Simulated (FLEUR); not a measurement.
# TbN: which magnetic order is lowest, part 3 of 3

Does TbN prefer parallel or opposed moments?

FLEUR MaX-R8.1; PBEsol with U = 8.2 eV, J = 0.7 eV on Tb f; all-electron FLAPW, Dirac cores, scalar-relativistic bands.

So far, largest spin moment in the muffin-tin sphere (μB): step 2 (start 1: ferro +) 6.04; step 3 (start 2: antiferro q=(0,1/2,1/2) +-) 6.03; step 4 (order 3, typed as antiferro q=(0,0,1/2) +-) 6.04.

## 5. An attempt with other settings

A slip in the input shows what the program catches and what it lets pass.

The input, inp.xml:

```
<?xml version="1.0" encoding="UTF-8" standalone="no"?>
<fleurInput fleurInputVersion="0.39">
   <comment>
      TbN
   </comment>
   <calculationSetup>
      <cutoffs Kmax="3.66" Gmax="11.0" GmaxXC="11.0" numbands="0"/>
      <scfLoop itmax="60" minDistance="0.0001" maxIterBroyd="15" imix="Anderson" alpha="0.05" precondParam="0.0" spinf="2.0" sdNocoIR="T"/>
      <coreElectrons ctail="T" frcor="F" kcrel="0" coretail_lmax="0"/>
      <xcFunctional name="PBEs" relativisticCorrections="F"/>
      <magnetism jspins="2"/>
      <soc l_soc="F" theta="0.0" phi="0.0" spav="F"/>
      <expertModes spex="0" secvar="F"/>
      <geometryOptimization l_f="F" forcealpha="1.0" forcemix="BFGS" epsdisp="0.00001" epsforce="0.00001"/>
      <ldaU l_linMix="F" mixParam="0.05" spinf="1.0"/>
   </calculationSetup>
   <cell>
      <bzIntegration valenceElectrons="24.0" mode="hist" fermiSmearingEnergy="0.00293995">
         <kPointListSelection listName="default-1"/>
         <xi:include xmlns:xi="http://www.w3.org/2001/XInclude" href="kpts.xml"> </xi:include>
      </bzIntegration>
      <xi:include xmlns:xi="http://www.w3.org/2001/XInclude" href="sym.xml"> </xi:include>
      <bulkLattice scale="1.0">
         <bravaisMatrix>
            <row-1>    0.0000000000000000     4.6610094863258995     4.6610094863258995</row-1>
            <row-2>    4.6610094863258995     0.0000000000000000     4.6610094863258995</row-2>
            <row-3>    4.6610094863258995     4.6610094863258995     0.0000000000000000</row-3>
         </bravaisMatrix>
      </bulkLattice>
   </cell>
   <atomSpecies>
      <species name="Terbium (T6.001" element="Tb" atomicNumber="65">
         <mtSphere radius="2.8" gridPoints="925" logIncrement="0.014"/>
         <atomicCutoffs lmax="3" lnonsphr="2"/>
         <electronConfig flipSpins="F">
            <coreConfig>(1s1/2) (2s1/2) (2p1/2) (2p3/2) (3s1/2) (3p1/2) (3p3/2) (4s1/2) (3d3/2) (3d5/2) (4p1/2) (4p3/2) (4d3/2) (4d5/2)</coreConfig>
            <valenceConfig>(5s1/2) (5p1/2) (5p3/2) (6s1/2) (4f5/2) (4f7/2)</valenceConfig>
            <stateOccupation state="(4f5/2)" spinUp="3.0" spinDown="0.8571428571429"/>
            <stateOccupation state="(4f7/2)" spinUp="4.0" spinDown="1.1428571428571"/>
         </electronConfig>
         <energyParameters s="6" p="6" d="5" f="4"/>
         <ldaU l="3" U="8.2" J="0.7" l_amf="F"/>
         <lo type="SCLO" l="0" n="5" eDeriv="0"/>
         <lo type="SCLO" l="1" n="5" eDeriv="0"/>
      </species>
      <species name="Nitrogen (N)" element="N" atomicNumber="7">
         <mtSphere radius="1.64" gridPoints="543" logIncrement="0.019"/>
         <atomicCutoffs lmax="3" lnonsphr="2"/>
         <electronConfig flipSpins="F">
            <coreConfig>(1s1/2)</coreConfig>
            <valenceConfig>(2s1/2) (2p1/2) (2p3/2)</valenceConfig>
            <stateOccupation state="(2p1/2)" spinUp="0.500000" spinDown="0.500000"/>
            <stateOccupation state="(2p3/2)" spinUp="1.000000" spinDown="1.000000"/>
         </electronConfig>
         <energyParameters s="2" p="2" d="3" f="4"/>
      </species>
   </atomSpecies>
   <atomGroups>
      <atomGroup species="Terbium (T6.001">
         <relPos label="                   1">.0000000000 .0000000000 .0000000000</relPos>
         <force calculate="T" relaxXYZ="TTT"/>
      </atomGroup>
      <atomGroup species="Nitrogen (N)">
         <relPos label="                   2">1.000/2.000 1.000/2.000 1.000/2.000</relPos>
         <force calculate="T" relaxXYZ="TTT"/>
      </atomGroup>
   </atomGroups>
   <output dos="F" band="F" slice="F">
      <bandDOS minEnergy="-.5*Htr" maxEnergy="0.5*Htr" sigma="0.015" storeEVData="T"/>
      <plotting iplot="0" polar="F">
         <plot TwoD="T" vec1="  1.0  0.0  0.0" vec2="  0.0  1.0  0.0" vec3="  0.0  0.0  1.0" zero="  0.0  0.0  0.0" file="plot"/>
      </plotting>
      <moessbauerParams electricFieldGradient="F" isomerShift="F" coreHyperfine="F" valenceHyperfine="F"/>
   </output>
</fleurInput>
```

The input, crystal.txt:

```
TbN
&input film=F cartesian=F /
0.00000000000  2.46650000000  2.46650000000
2.46650000000  0.00000000000  2.46650000000
2.46650000000  2.46650000000  0.00000000000
1.8897261246
1.0 1.0 1.0

2
65 0.00000000000  0.00000000000  0.00000000000 : 6.001
7 0.50000000000  0.50000000000  0.50000000000

&kpt div1=8 div2=8 div3=8 gamma=T /
```

Command:

```bash
OMP_NUM_THREADS=1 inpgen -f crystal.txt > inpgen.log  # inp.xml is then edited as shown
OMP_NUM_THREADS=1 mpirun -n 2 fleur_MPI > fleur.log
```

The program printed:

```text
[banner, memory and clock lines left out]
Welcome to FLEUR        (www.flapw.de)
      MaX-Release 8.1          (www.max-centre.eu)

 ========== k-point set info ==========
 Selected k-point list: default-1
 k-point list type: mesh
 0 x 0 x 0
 Number of k points: 30

 ------------Calculation Setup---------------------------
 Number of PE/node        :            2
 Number of OMP-threads    :            1
 k-points in parallel     :            2
 pe's per k-point         :            1
 No of k-point loops      :           15
 Eigenvalue solver        :       lapack
 Number of basis functions:          188
 Approximate size of matrices (H+S) per k-point:         0.001 GB
************FLEUR-Warning*****************
Error message: Too low eigenvalue detected
Error occurred in subroutine: fermi
Hint: If the lowest eigenvalue is more than 1Htr below the lowest energy parameter, you probably have picked up a ghoststate
Error from PE:0/2
*****************************************
Warnings not ignored. To make the warning nonfatal create a file 'JUDFT_WARN_ONLY' in the working directory or start FLEUR with the -warn_only command line option.
Memory (rank 0): 0.038 GB (peak 0.037 GB)
```

It took 3.5 s on 2 MPI ranks of Arm Neoverse V1, shared host; peak memory 0.09 GiB.

The run ended with an error.

The program's message: “Too low eigenvalue detected”

The fault in the input: angular cutoffs far too low.

Cut so low, the expansion in the spheres can't match the plane waves at the boundary and loses the higher parts of the density; lmax 8 and lnonsphr 6 are usual.

## 6. Ranking

Free energies are divided by the number of seeded atoms, so that cells of unlike size compare. Wavevectors q in the names are fractions of the primitive cell's reciprocal vectors.

Orders:

```csv
start,final state,typed order kept,energy over the lowest (meV a seeded atom),largest sphere moment (μB),net moment (μB a primitive cell),mesh matched,CPU time (s)
ferro +,"ferromagnetic, with opposed induced moments",yes,0,6.038,6.002,yes,36.06
"antiferro q=(0,1/2,1/2) +-",antiferromagnetic,yes,3.52,6.029,0,yes,257
"antiferro q=(0,0,1/2) +-",antiferromagnetic,yes,0.09437,6.044,0,yes,266
```

## 7. Spin–orbit coupling, moments along [001]

Spin–orbit coupling ties the spins to the lattice and lets orbital moments form.

A new self-consistent run of the start ferro +, with the moments along z. Here n_mmp_mat seeds f states of whole m by Hund's three rules. The k list default-1 (kpts.xml, not shown) is a Γ-centred 8×8×8 mesh.

The input, inp.xml:

```
<?xml version="1.0" encoding="UTF-8" standalone="no"?>
<fleurInput fleurInputVersion="0.39">
   <comment>
      TbN
   </comment>
   <calculationSetup>
      <cutoffs Kmax="3.66" Gmax="11.0" GmaxXC="11.0" numbands="64"/>
      <scfLoop itmax="130" minDistance="0.0001" maxIterBroyd="15" imix="Anderson" alpha="0.05" precondParam="0.0" spinf="2.0" sdNocoIR="T"/>
      <coreElectrons ctail="T" frcor="F" kcrel="0" coretail_lmax="0"/>
      <xcFunctional name="PBEs" relativisticCorrections="F"/>
      <magnetism jspins="2"/>
      <soc l_soc="T" theta="0.0" phi="0.0" spav="F"/>
      <expertModes spex="0" secvar="F"/>
      <geometryOptimization l_f="F" forcealpha="1.0" forcemix="BFGS" epsdisp="0.00001" epsforce="0.00001"/>
      <ldaU l_linMix="F" mixParam="0.05" spinf="1.0"/>
   </calculationSetup>
   <cell>
      <bzIntegration valenceElectrons="24.0" mode="hist" fermiSmearingEnergy="0.00293995">
         <kPointListSelection listName="default-1"/>
         <xi:include xmlns:xi="http://www.w3.org/2001/XInclude" href="kpts.xml"> </xi:include>
      </bzIntegration>
      <xi:include xmlns:xi="http://www.w3.org/2001/XInclude" href="sym.xml"> </xi:include>
      <bulkLattice scale="1.0">
         <bravaisMatrix>
            <row-1>    0.0000000000000000     4.6610094863258995     4.6610094863258995</row-1>
            <row-2>    4.6610094863258995     0.0000000000000000     4.6610094863258995</row-2>
            <row-3>    4.6610094863258995     4.6610094863258995     0.0000000000000000</row-3>
         </bravaisMatrix>
      </bulkLattice>
   </cell>
   <atomSpecies>
      <species name="Terbium (T6.001" element="Tb" atomicNumber="65">
         <mtSphere radius="2.8" gridPoints="925" logIncrement="0.014"/>
         <atomicCutoffs lmax="10" lnonsphr="8"/>
         <electronConfig flipSpins="F">
            <coreConfig>(1s1/2) (2s1/2) (2p1/2) (2p3/2) (3s1/2) (3p1/2) (3p3/2) (4s1/2) (3d3/2) (3d5/2) (4p1/2) (4p3/2) (4d3/2) (4d5/2)</coreConfig>
            <valenceConfig>(5s1/2) (5p1/2) (5p3/2) (6s1/2) (4f5/2) (4f7/2)</valenceConfig>
            <stateOccupation state="(4f5/2)" spinUp="3.0" spinDown="0.8571428571429"/>
            <stateOccupation state="(4f7/2)" spinUp="4.0" spinDown="1.1428571428571"/>
         </electronConfig>
         <energyParameters s="6" p="6" d="5" f="4"/>
         <ldaU l="3" U="8.2" J="0.7" l_amf="F"/>
         <lo type="SCLO" l="0" n="5" eDeriv="0"/>
         <lo type="SCLO" l="1" n="5" eDeriv="0"/>
      </species>
      <species name="Nitrogen (N)" element="N" atomicNumber="7">
         <mtSphere radius="1.64" gridPoints="543" logIncrement="0.019"/>
         <atomicCutoffs lmax="6" lnonsphr="4"/>
         <electronConfig flipSpins="F">
            <coreConfig>(1s1/2)</coreConfig>
            <valenceConfig>(2s1/2) (2p1/2) (2p3/2)</valenceConfig>
            <stateOccupation state="(2p1/2)" spinUp="0.500000" spinDown="0.500000"/>
            <stateOccupation state="(2p3/2)" spinUp="1.000000" spinDown="1.000000"/>
         </electronConfig>
         <energyParameters s="2" p="2" d="3" f="4"/>
      </species>
   </atomSpecies>
   <atomGroups>
      <atomGroup species="Terbium (T6.001">
         <relPos label="                   1">.0000000000 .0000000000 .0000000000</relPos>
         <force calculate="T" relaxXYZ="TTT"/>
      </atomGroup>
      <atomGroup species="Nitrogen (N)">
         <relPos label="                   2">1.000/2.000 1.000/2.000 1.000/2.000</relPos>
         <force calculate="T" relaxXYZ="TTT"/>
      </atomGroup>
   </atomGroups>
   <output dos="F" band="F" slice="F">
      <bandDOS minEnergy="-.5*Htr" maxEnergy="0.5*Htr" sigma="0.015" storeEVData="T"/>
      <plotting iplot="0" polar="F">
         <plot TwoD="T" vec1="  1.0  0.0  0.0" vec2="  0.0  1.0  0.0" vec3="  0.0  0.0  1.0" zero="  0.0  0.0  0.0" file="plot"/>
      </plotting>
      <moessbauerParams electricFieldGradient="F" isomerShift="F" coreHyperfine="F" valenceHyperfine="F"/>
   </output>
</fleurInput>
```

The input, crystal.txt:

```
TbN
&input film=F cartesian=F /
0.00000000000  2.46650000000  2.46650000000
2.46650000000  0.00000000000  2.46650000000
2.46650000000  2.46650000000  0.00000000000
1.8897261246
1.0 1.0 1.0

2
65 0.00000000000  0.00000000000  0.00000000000 : 6.001
7 0.50000000000  0.50000000000  0.50000000000

&soc 0.0000000 0.0000000 /
&kpt div1=8 div2=8 div3=8 gamma=T /
```

The program printed:

```text
[banner, memory and clock lines left out]
Welcome to FLEUR        (www.flapw.de)
      MaX-Release 8.1          (www.max-centre.eu)

 ========== k-point set info ==========
 Selected k-point list: default-1
 k-point list type: mesh
 8 x 8 x 8
 Number of k points: 78

 [... set-up left out ...]
 Iteration:     1   Distance:      54.80285104 me/bohr^3
 Iteration:     2   Distance:      39.96103179 me/bohr^3
 Iteration:     3   Distance:      36.19685433 me/bohr^3
 Iteration:     4   Distance:      28.87332257 me/bohr^3
 Iteration:     5   Distance:      21.88655426 me/bohr^3
 Iteration:     6   Distance:       3.90523609 me/bohr^3
 Iteration:     7   Distance:       2.47720456 me/bohr^3
 Iteration:     8   Distance:       1.54484984 me/bohr^3
 Iteration:     9   Distance:       0.57583373 me/bohr^3
 Iteration:    10   Distance:       0.20962072 me/bohr^3
 Iteration:    11   Distance:       0.08279948 me/bohr^3
 Iteration:    12   Distance:       0.09669180 me/bohr^3
 Iteration:    13   Distance:       0.09927980 me/bohr^3
 Iteration:    14   Distance:       0.11033343 me/bohr^3
[... lines left out ...]
 Iteration:    21   Distance:       0.01158029 me/bohr^3
 Iteration:    22   Distance:       0.01065612 me/bohr^3
 Iteration:    23   Distance:       0.00289785 me/bohr^3
 Iteration:    24   Distance:       0.00188627 me/bohr^3
 Iteration:    25   Distance:       0.00015608 me/bohr^3
 Iteration:    26   Distance:       0.00014700 me/bohr^3
 Iteration:    27   Distance:       0.00002158 me/bohr^3

 ********************************************************************
 Run finished successfully
 Stop message:
   all done
 ********************************************************************

--- out.xml (last complete iteration) ---
<iteration numberForCurrentRun="   27" overallNumber="   27">
         [... left out ...]
         <bandgap value="0.0050002893" units="eV"/>
         <sumValenceSingleParticleEnergies value="-2.6161601276" units="Htr"/>
         <FermiEnergy value="0.3538024301" units="Htr"/>
         [... left out ...]
         <magneticMomentsInMTSpheres units="muBohr">
            <globalMagMoment atomType="1" vec="0.00000   0.00000   6.03586"/>
            <globalMagMoment atomType="2" vec="0.00000   0.00000  -0.06873"/>
         </magneticMomentsInMTSpheres>
         <orbitalMomentsInMTSpheres units="muBohr">
            <globalMagMoment atomType="1" vec="0.00000   0.00000   2.94596"/>
            <globalMagMoment atomType="2" vec="0.00000   0.00000   0.00575"/>
         </orbitalMomentsInMTSpheres>
         [... left out ...]
         <totalEnergy value="   -11769.8508074922" units="Htr">
            <sumOfEigenvalues value="    -7226.1818548533">
               <coreElectrons value="-7223.5656947257"/>
               <valenceElectrons value="-2.6161601276"/>
            </sumOfEigenvalues>
         [... left out ...]
            <freeEnergy value="-11769.8508962298"/>
            <extrapolationTo0K value="-11769.8508518610"/>
         </totalEnergy>
         [... left out ...]
         <ldaUDensityMatrixConvergence>
            <distance spin="1" distance="0.000000"/>
            <distance spin="2" distance="0.000000"/>
         </ldaUDensityMatrixConvergence>
         <densityConvergence units="me/bohr^3">
            <chargeDensity spin="1" distance="0.0000162540"/>
            <chargeDensity spin="2" distance="0.0000124904"/>
            <overallChargeDensity distance="0.0000193624"/>
            <spinDensity distance="0.0000215755"/>
         </densityConvergence>
      </iteration>
```

Wall time 1.7 min (2 MPI ranks); peak memory 0.22 GiB; 3.5 min of CPU time.

Read from the output:

```
free energy                                                       : -320273.9588 eV
program's band gap on this mesh (in a metal only a level spacing) : 0.005000 eV
magnetization                                                     : 6.013 μB
final state                                                       : ferromagnetic, with opposed induced moments
largest moment                                                    : 6.036 μB
orbital moment along the spin                                     : 2.946 μB
```

Orbital moment in the sphere, along the spin axis by atom:

```csv
atom,"orbital moment in the sphere, along the spin axis (μB)"
Tb1,2.95
N2,0.01
```

## 8. What came out

* lowest state found: ferromagnetic (typed ferro +)
* largest site spin moment: 6.04 μB
* next finished state: antiferromagnetic, 0.0944 meV a seeded atom higher
* orbital moment on the atom of largest spin, along its spin (spin–orbit run): 2.95 μB
* spin plus orbital moment: Tb 8.98 μB

In words: The lowest state found is ferromagnetic, reached from the start ferro +, with moments up to 6.04 μB. The two lowest states lie so close that the mesh, the functional or spin–orbit coupling could swap them. The orbital moment is parallel to the spin, as Hund's third rule has it for a shell over half filled. The f shell was seeded by Hund's rules, so the run need not end in the lowest state; crystal-field states that mix several m can carry less. Only 3 starts were tried; other patterns of signs, canted and longer-period orders were not. Open f shells have many stationary orbital fillings, so the state need not be the lowest, and spin-only moments miss the orbital part.

[Logs and program files are shortened in this print: banners, set-up blocks, solver, clock and traceback lines can be left out without a mark of their own.]

[Logs are printed without paths, hosts, clocks, repeated set-up lines and the standing remarks that a program may print on its own settings, such as how far it seeks lower states.]

[Hosts, paths, dates, database ids (printed as entryN), source tags and the programs' standing remarks are cut or masked in the printed files.]

[Where a cell is said to come from a database of computed structures, the database is the Materials Project.]
